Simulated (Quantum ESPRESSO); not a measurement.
# GaN: the gap against the share of exact exchange

Aim: the gap of GaN for a series of mixing parameters, and the slope.

Main program and level: Quantum ESPRESSO 7.5; DFT PBE, scalar-relativistic, plane waves, PseudoDojo norm-conserving pseudopotentials, table sr-pbe-0.4.1-standard, in the first sound run; inputs show where later runs differ.

## 1. Starting point

Symmetry: F-43m, No. 216, cubic system. The conventional cell has a = 4.507 Å, b = 4.507 Å, c = 4.507 Å, α = 90.00°, β = 90.00°, γ = 90.00°. Nearest to Ga lie 4 N at 1.95 Å. N has 4 Ga at 1.95 Å nearest. Farther neighbours and most contacts between anions are not listed.

## 2. Ground state

The semilocal ground state, on a finer mesh, as the point of departure.

Contents of scf.in:

```
&CONTROL
  calculation = 'scf'
  prefix      = 'x'
  outdir      = './tmp'
  pseudo_dir  = './pseudo'
  tprnfor     = .true.
  tstress     = .true.
/
&SYSTEM
  ibrav       = 0
  nat         = 2
  ntyp        = 2
  ecutwfc     = 84.0
  occupations = 'fixed'
  nbnd        = 11
/
&ELECTRONS
  conv_thr         = 1.0d-12
  mixing_beta      = 0.7
  electron_maxstep = 100
/
ATOMIC_SPECIES
 Ga     69.7230  Ga.upf
 N      14.0070  N.upf
CELL_PARAMETERS angstrom
     0.000000000    2.253501000    2.253501000
     2.253501000    0.000000000    2.253501000
     2.253501000    2.253501000    0.000000000
ATOMIC_POSITIONS crystal
 Ga     0.000000000   0.000000000   0.000000000
 N      0.250000000   0.250000000   0.250000000
K_POINTS automatic
 10 10 10 0 0 0
```

The run is started by

```sh
$ OMP_NUM_THREADS=1 mpirun -n 4 pw.x -nk 4 -in scf.in > scf.out
```

Log:

```text
Program PWSCF v.7.5

     This program is part of the open-source Quantum ESPRESSO suite
     for quantum simulation of materials; please cite
         "P. Giannozzi et al., J. Phys.:Condens. Matter 21 395502 (2009);
         "P. Giannozzi et al., J. Phys.:Condens. Matter 29 465901 (2017);
         "P. Giannozzi et al., J. Chem. Phys. 152 154105 (2020);
     in publications or presentations arising from this work. More details at

     Message from routine setup:
     using ibrav=0 with symmetry is DISCOURAGED, use correct ibrav instead

     G-vector sticks info
     --------------------
     sticks:   dense  smooth     PW     G-vecs:    dense   smooth      PW
     Sum         847     847    253                16145    16145    2733

     Using Slab Decomposition

     bravais-lattice index     =            0
     lattice parameter (alat)  =       6.0224  a.u.
     unit-cell volume          =     154.4542 (a.u.)^3
     number of atoms/cell      =            2
     number of atomic types    =            2
     number of electrons       =        18.00
     number of Kohn-Sham states=           11
     kinetic-energy cutoff     =      84.0000  Ry
     charge density cutoff     =     336.0000  Ry
     scf convergence threshold =      1.0E-12
     mixing beta               =       0.7000
     number of iterations used =            8  plain     mixing
     Exchange-correlation= PBE
                           (   1   4   3   4   0   0   0)

     celldm(1)=   6.022428  celldm(2)=   0.000000  celldm(3)=   0.000000
     celldm(4)=   0.000000  celldm(5)=   0.000000  celldm(6)=   0.000000

     crystal axes: (cart. coord. in units of alat)
               a(1) = (   0.000000   0.707107   0.707107 )
               a(2) = (   0.707107   0.000000   0.707107 )
               a(3) = (   0.707107   0.707107   0.000000 )

     reciprocal axes: (cart. coord. in units 2 pi/alat)
               b(1) = ( -0.707107  0.707107  0.707107 )
               b(2) = (  0.707107 -0.707107  0.707107 )
               b(3) = (  0.707107  0.707107 -0.707107 )

     PseudoPot. # 1 for Ga read from file:
     ./pseudo/Ga.upf
     Pseudo is Norm-conserving + core correction, Zval = 13.0
     Using radial grid of 1902 points,  6 beta functions with:
                l(1) =   0
                l(2) =   0
                l(3) =   1
                l(4) =   1
                l(5) =   2
                l(6) =   2

     PseudoPot. # 2 for N  read from file:
     ./pseudo/N.upf
     Pseudo is Norm-conserving + core correction, Zval =  5.0
     Using radial grid of 1058 points,  4 beta functions with:
                l(1) =   0
                l(2) =   0
                l(3) =   1
                l(4) =   1

     atomic species   valence    mass     pseudopotential
     Ga               13.00    69.72300     Ga( 1.00)
     N                 5.00    14.00700     N ( 1.00)

     24 Sym. Ops. (no inversion) found

   Cartesian axes

     site n.     atom                  positions (alat units)
         1        Ga     tau(   1) = (   0.0000000   0.0000000   0.0000000  )
         2        N      tau(   2) = (   0.3535534   0.3535534   0.3535534  )

     number of k points=    47
                       cart. coord. in units 2pi/alat
        k(    1) = (   0.0000000   0.0000000   0.0000000), wk =   0.0020000
        k(    2) = (   0.0707107   0.0707107  -0.0707107), wk =   0.0160000
        k(    3) = (   0.1414214   0.1414214  -0.1414214), wk =   0.0160000
        k(    4) = (   0.2121320   0.2121320  -0.2121320), wk =   0.0160000
        k(    5) = (   0.2828427   0.2828427  -0.2828427), wk =   0.0160000
        k(    6) = (  -0.3535534  -0.3535534   0.3535534), wk =   0.0080000
        k(    7) = (   0.1414214  -0.0000000   0.0000000), wk =   0.0120000
        k(    8) = (   0.2121320   0.0707107  -0.0707107), wk =   0.0480000
        k(    9) = (   0.2828427   0.1414214  -0.1414214), wk =   0.0480000
        k(   10) = (   0.3535534   0.2121320  -0.2121320), wk =   0.0480000
        k(   11) = (  -0.2828427  -0.4242641   0.4242641), wk =   0.0480000
        k(   12) = (  -0.2121320  -0.3535534   0.3535534), wk =   0.0480000
        k(   13) = (  -0.1414214  -0.2828427   0.2828427), wk =   0.0480000
        k(   14) = (  -0.0707107  -0.2121320   0.2121320), wk =   0.0480000
        k(   15) = (   0.0000000  -0.1414214   0.1414214), wk =   0.0240000
        k(   16) = (   0.2828427  -0.0000000   0.0000000), wk =   0.0120000
[...]
k(   40) = (   0.0000000  -0.2828427   0.4242641), wk =   0.0480000
        k(   41) = (  -0.1414214  -0.5656854   0.7071068), wk =   0.0480000
        k(   42) = (  -0.0707107  -0.4949747   0.6363961), wk =   0.0960000
        k(   43) = (   0.0000000  -0.4242641   0.5656854), wk =   0.0480000
        k(   44) = (  -0.7071068   0.1414214   0.0000000), wk =   0.0240000
        k(   45) = (  -0.1414214  -0.4242641   0.7071068), wk =   0.0480000
        k(   46) = (  -0.0707107  -0.3535534   0.6363961), wk =   0.0480000
        k(   47) = (  -0.7071068   0.2828427   0.0000000), wk =   0.0240000

     Dense  grid:    16145 G-vectors     FFT dimensions: (  36,  36,  36)

     Initial potential from superposition of free atoms

     starting charge      17.9973, renormalised to      18.0000
     Starting wfcs are   13 randomized atomic wfcs

     per-process dynamical memory:    17.8 Mb

     Self-consistent Calculation

     iteration #  1     ecut=    84.00 Ry     beta= 0.70
     Davidson diagonalization with overlap
     ethr =  1.00E-02,  avg # of iterations =  3.0

     total energy              =    -173.51688042 Ry
     estimated scf accuracy    <       0.52455391 Ry

     iteration #  2     ecut=    84.00 Ry     beta= 0.70
     Davidson diagonalization with overlap
     ethr =  2.91E-03,  avg # of iterations =  2.5

     total energy              =    -173.67509179 Ry
     estimated scf accuracy    <       0.49014006 Ry

     iteration #  3     ecut=    84.00 Ry     beta= 0.70
     Davidson diagonalization with overlap
     ethr =  2.72E-03,  avg # of iterations =  2.0

     negative rho (up, down):  7.381E-07 0.000E+00

     total energy              =    -173.75688410 Ry
     estimated scf accuracy    <       0.00391855 Ry

     iteration #  4     ecut=    84.00 Ry     beta= 0.70
     Davidson diagonalization with overlap
     ethr =  2.18E-05,  avg # of iterations =  5.1

     total energy              =    -173.75931806 Ry
     estimated scf accuracy    <       0.00722589 Ry

     iteration #  5     ecut=    84.00 Ry     beta= 0.70
     Davidson diagonalization with overlap
     ethr =  2.18E-05,  avg # of iterations =  2.0

[...]
iteration # 13     ecut=    84.00 Ry     beta= 0.70
     Davidson diagonalization with overlap
     ethr =  7.06E-13,  avg # of iterations =  2.0

     total energy              =    -173.75981753 Ry
     estimated scf accuracy    <          4.0E-11 Ry

     iteration # 14     ecut=    84.00 Ry     beta= 0.70
     Davidson diagonalization with overlap
     ethr =  2.21E-13,  avg # of iterations =  1.0

     total energy              =    -173.75981753 Ry
     estimated scf accuracy    <          8.6E-12 Ry

     iteration # 15     ecut=    84.00 Ry     beta= 0.70
     Davidson diagonalization with overlap
     ethr =  1.00E-13,  avg # of iterations =  2.0

     End of self-consistent calculation

          k = 0.0000 0.0000 0.0000 (  1989 PWs)   bands (ev):

    -5.3157  -2.9755  -2.9755  -2.9755  -2.6690  -2.6690  10.5899  10.5899
    10.5899  12.3486  20.9456

          k = 0.0707 0.0707-0.0707 (  2004 PWs)   bands (ev):

    -5.2080  -2.9622  -2.9622  -2.9342  -2.6702  -2.6702   9.4978  10.4839
    10.4839  13.1997  20.4431

          k = 0.1414 0.1414-0.1414 (  2012 PWs)   bands (ev):

    -4.9406  -2.9315  -2.9315  -2.7620  -2.6688  -2.6688   7.6905  10.2231
    10.2231  14.2790  19.6555

          k = 0.2121 0.2121-0.2121 (  2012 PWs)   bands (ev):

    -4.6661  -2.9045  -2.9045  -2.6550  -2.6550  -2.3477   5.8226   9.9282
     9.9282  14.9629  19.2756

          k = 0.2828 0.2828-0.2828 (  2012 PWs)   bands (ev):

    -4.5096  -2.8933  -2.8933  -2.6325  -2.6325  -1.7250   4.2536   9.7074
     9.7074  15.2180  19.2767

          k =-0.3536-0.3536 0.3536 (  2006 PWs)   bands (ev):

    -4.4658  -2.8913  -2.8913  -2.6213  -2.6213  -1.3628   3.5703   9.6267
     9.6267  15.2634  19.3254

          k = 0.1414-0.0000 0.0000 (  2017 PWs)   bands (ev):

    -5.1727  -2.9502  -2.9502  -2.9363  -2.6787  -2.6619   9.5025  10.2757
    10.2757  13.4689  20.1067

          k = 0.2121 0.0707-0.0707 (  2001 PWs)   bands (ev):

    -4.9601  -2.9298  -2.9182  -2.8210  -2.6732  -2.6547   8.1767   9.9420
    10.0549  14.3887  19.4205

          k = 0.2828 0.1414-0.1414 (  2001 PWs)   bands (ev):

    -4.6936  -2.9057  -2.8871  -2.7117  -2.6419  -2.4338   6.4425   9.6263
     9.7248  15.2137  19.0266

          k = 0.3536 0.2121-0.2121 (  1997 PWs)   bands (ev):

    -4.5133  -2.8925  -2.8723  -2.6785  -2.6250  -1.8528   4.8069   9.3489
     9.4387  15.6697  18.8499

          k =-0.2828-0.4243 0.4243 (  2006 PWs)   bands (ev):

    -4.4448  -2.8895  -2.8705  -2.6481  -2.6205  -1.3340   3.7904   9.0598
     9.4327  15.8372  18.7318

          k =-0.2121-0.3536 0.3536 (  2006 PWs)   bands (ev):

    -4.4581  -2.8885  -2.8740  -2.6387  -2.6378  -1.4579   4.0187   8.9441
     9.6058  15.8478  18.7930

          k =-0.1414-0.2828 0.2828 (  2004 PWs)   bands (ev):

    -4.5618  -2.8913  -2.8857  -2.6679  -2.6517  -2.0581   5.3137   9.0464
     9.9053  15.6322  19.0263

          k =-0.0707-0.2121 0.2121 (  2003 PWs)   bands (ev):

    -4.7812  -2.9134  -2.9072  -2.6913  -2.6837  -2.5520   7.0016   9.3771
    10.2340  15.0016  19.3643

          k = 0.0000-0.1414 0.1414 (  2015 PWs)   bands (ev):

    -5.0473  -2.9464  -2.9358  -2.8556  -2.6805  -2.6582   8.5573   9.9280
    10.4643  14.0180  19.9025

          k = 0.2828-0.0000 0.0000 (  2001 PWs)   bands (ev):

    -4.8264  -2.8811  -2.8811  -2.8217  -2.6432  -2.6308   7.9421   9.5292
     9.5292  14.8635  18.6031

          k = 0.3536 0.0707-0.0707 (  2011 PWs)   bands (ev):

[...]
k = 0.4243 0.1414-0.1414 (  2009 PWs)   bands (ev):

[...]
k =-0.2121-0.4950 0.4950 (  2008 PWs)   bands (ev):

[...]
k =-0.1414-0.4243 0.4243 (  1993 PWs)   bands (ev):

[...]
k =-0.0707-0.3536 0.3536 (  2004 PWs)   bands (ev):

[...]
k = 0.0000-0.2828 0.2828 (  2013 PWs)   bands (ev):

[...]
k = 0.4243 0.0000-0.0000 (  2008 PWs)   bands (ev):

[...]
k = 0.4950 0.0707-0.0707 (  2013 PWs)   bands (ev):

[...]
k =-0.1414-0.5657 0.5657 (  2018 PWs)   bands (ev):

[...]
k =-0.0707-0.4950 0.4950 (  2015 PWs)   bands (ev):

[...]
k =-0.0000-0.4243 0.4243 (  2011 PWs)   bands (ev):

[...]
k = 0.5657-0.0000 0.0000 (  2020 PWs)   bands (ev):

[...]
k =-0.0707-0.6364 0.6364 (  2018 PWs)   bands (ev):

[...]
k = 0.0000-0.5657 0.5657 (  2018 PWs)   bands (ev):

[...]
k =-0.7071 0.0000 0.0000 (  2044 PWs)   bands (ev):

[...]
k = 0.2828 0.1414 0.0000 (  2001 PWs)   bands (ev):

[...]
k = 0.3536 0.2121-0.0707 (  2005 PWs)   bands (ev):

[...]
k =-0.2828-0.4243 0.5657 (  2011 PWs)   bands (ev):

[...]
k =-0.2121-0.3536 0.4950 (  2010 PWs)   bands (ev):

[...]
k = 0.4243 0.1414-0.0000 (  2010 PWs)   bands (ev):

[...]
k =-0.2121-0.4950 0.6364 (  2013 PWs)   bands (ev):

[...]
k =-0.1414-0.4243 0.5657 (  2005 PWs)   bands (ev):

[...]
k =-0.0707-0.3536 0.4950 (  2002 PWs)   bands (ev):

[...]
k = 0.0000-0.2828 0.4243 (  2009 PWs)   bands (ev):

    -4.4260  -2.8677  -2.8252  -2.7109  -2.6484  -1.5675   5.2965   7.3852
     9.2129  17.0439  18.1011

          k =-0.1414-0.5657 0.7071 (  2016 PWs)   bands (ev):

    -4.3459  -2.8602  -2.7586  -2.7051  -2.6096  -1.2233   5.0392   7.6921
     7.9988  15.1243  17.8991

          k =-0.0707-0.4950 0.6364 (  2011 PWs)   bands (ev):

    -4.3200  -2.8566  -2.7670  -2.6894  -2.6238  -0.8266   4.7694   6.8704
     7.9083  15.7127  18.3875

          k = 0.0000-0.4243 0.5657 (  2007 PWs)   bands (ev):

    -4.3245  -2.8582  -2.7737  -2.6893  -2.6476  -0.7628   4.8009   6.3448
     8.2349  16.4708  18.5624

          k =-0.7071 0.1414 0.0000 (  2014 PWs)   bands (ev):

    -4.3114  -2.8768  -2.7255  -2.6767  -2.6080  -0.8211   4.5993   7.5405
     7.5694  14.7983  17.8317

          k =-0.1414-0.4243 0.7071 (  1994 PWs)   bands (ev):

    -4.3362  -2.8417  -2.8071  -2.6869  -2.6409  -0.9421   4.8990   6.8779
     7.9856  16.7246  18.5262

          k =-0.0707-0.3536 0.6364 (  2002 PWs)   bands (ev):

    -4.3196  -2.8454  -2.7977  -2.6713  -2.6524  -0.7288   4.8124   6.6301
     7.6883  16.9313  18.6649

          k =-0.7071 0.2828 0.0000 (  2002 PWs)   bands (ev):

    -4.3091  -2.8412  -2.7944  -2.6678  -2.6411  -0.6662   4.8555   7.0092
     7.0450  16.4390  18.8037

     highest occupied, lowest unoccupied level (ev):    10.5899   12.3486

!    total energy              =    -173.75981753 Ry
     estimated scf accuracy    <          3.9E-13 Ry

     The total energy is the sum of the following terms:
     one-electron contribution =     -52.62460218 Ry
     hartree contribution      =      43.67399803 Ry
     xc contribution           =     -48.13491659 Ry
     ewald contribution        =    -116.67429679 Ry

     convergence has been achieved in  15 iterations

     Forces acting on atoms (cartesian axes, Ry/au):

     atom    1 type  1   force =    -0.00000000    0.00000000    0.00000000
     atom    2 type  2   force =     0.00000000   -0.00000000   -0.00000000

     Total force =     0.000000     Total SCF correction =     0.000000

     Computing stress (Cartesian axis) and pressure

          total   stress  (Ry/bohr**3)                   (kbar)     P=       51.87
   0.00035263   0.00000000  -0.00000000           51.87        0.00       -0.00
  -0.00000000   0.00035263  -0.00000000           -0.00       51.87       -0.00
  -0.00000000  -0.00000000   0.00035263           -0.00       -0.00       51.87

     Writing all to output data dir ./tmp/x.save/ :
     XML data file, charge density, pseudopotentials, collected wavefunctions

   JOB DONE.
```

Elapsed: 7.9 s, on 4 MPI ranks of Arm Neoverse V1, shared host; peak memory 0.08 GiB; 31 s of CPU time.

This step gave:

```yaml
free_energy: -2364.1228 eV
energy_per_atom: -1182.0614 eV
volume_per_atom: 11.44 Å³
pressure: 5.187 GPa
gap_on_the_ground_state_mesh: 1.759 eV
```

At this level the gap is 1.76 eV on the k-mesh of the self-consistent run, which can miss the band edges.

(Continued in part 2 of 3.)

[Launcher and loader lines and one remark on files are left out of these logs.]

[Logs are printed without paths, hosts, clocks, repeated set-up lines and the standing remarks that a program may print on its own settings, such as how far it seeks lower states.]

[Hosts, paths, dates, database ids (printed as entryN), source tags and the programs' standing remarks are cut or masked in the printed files.]
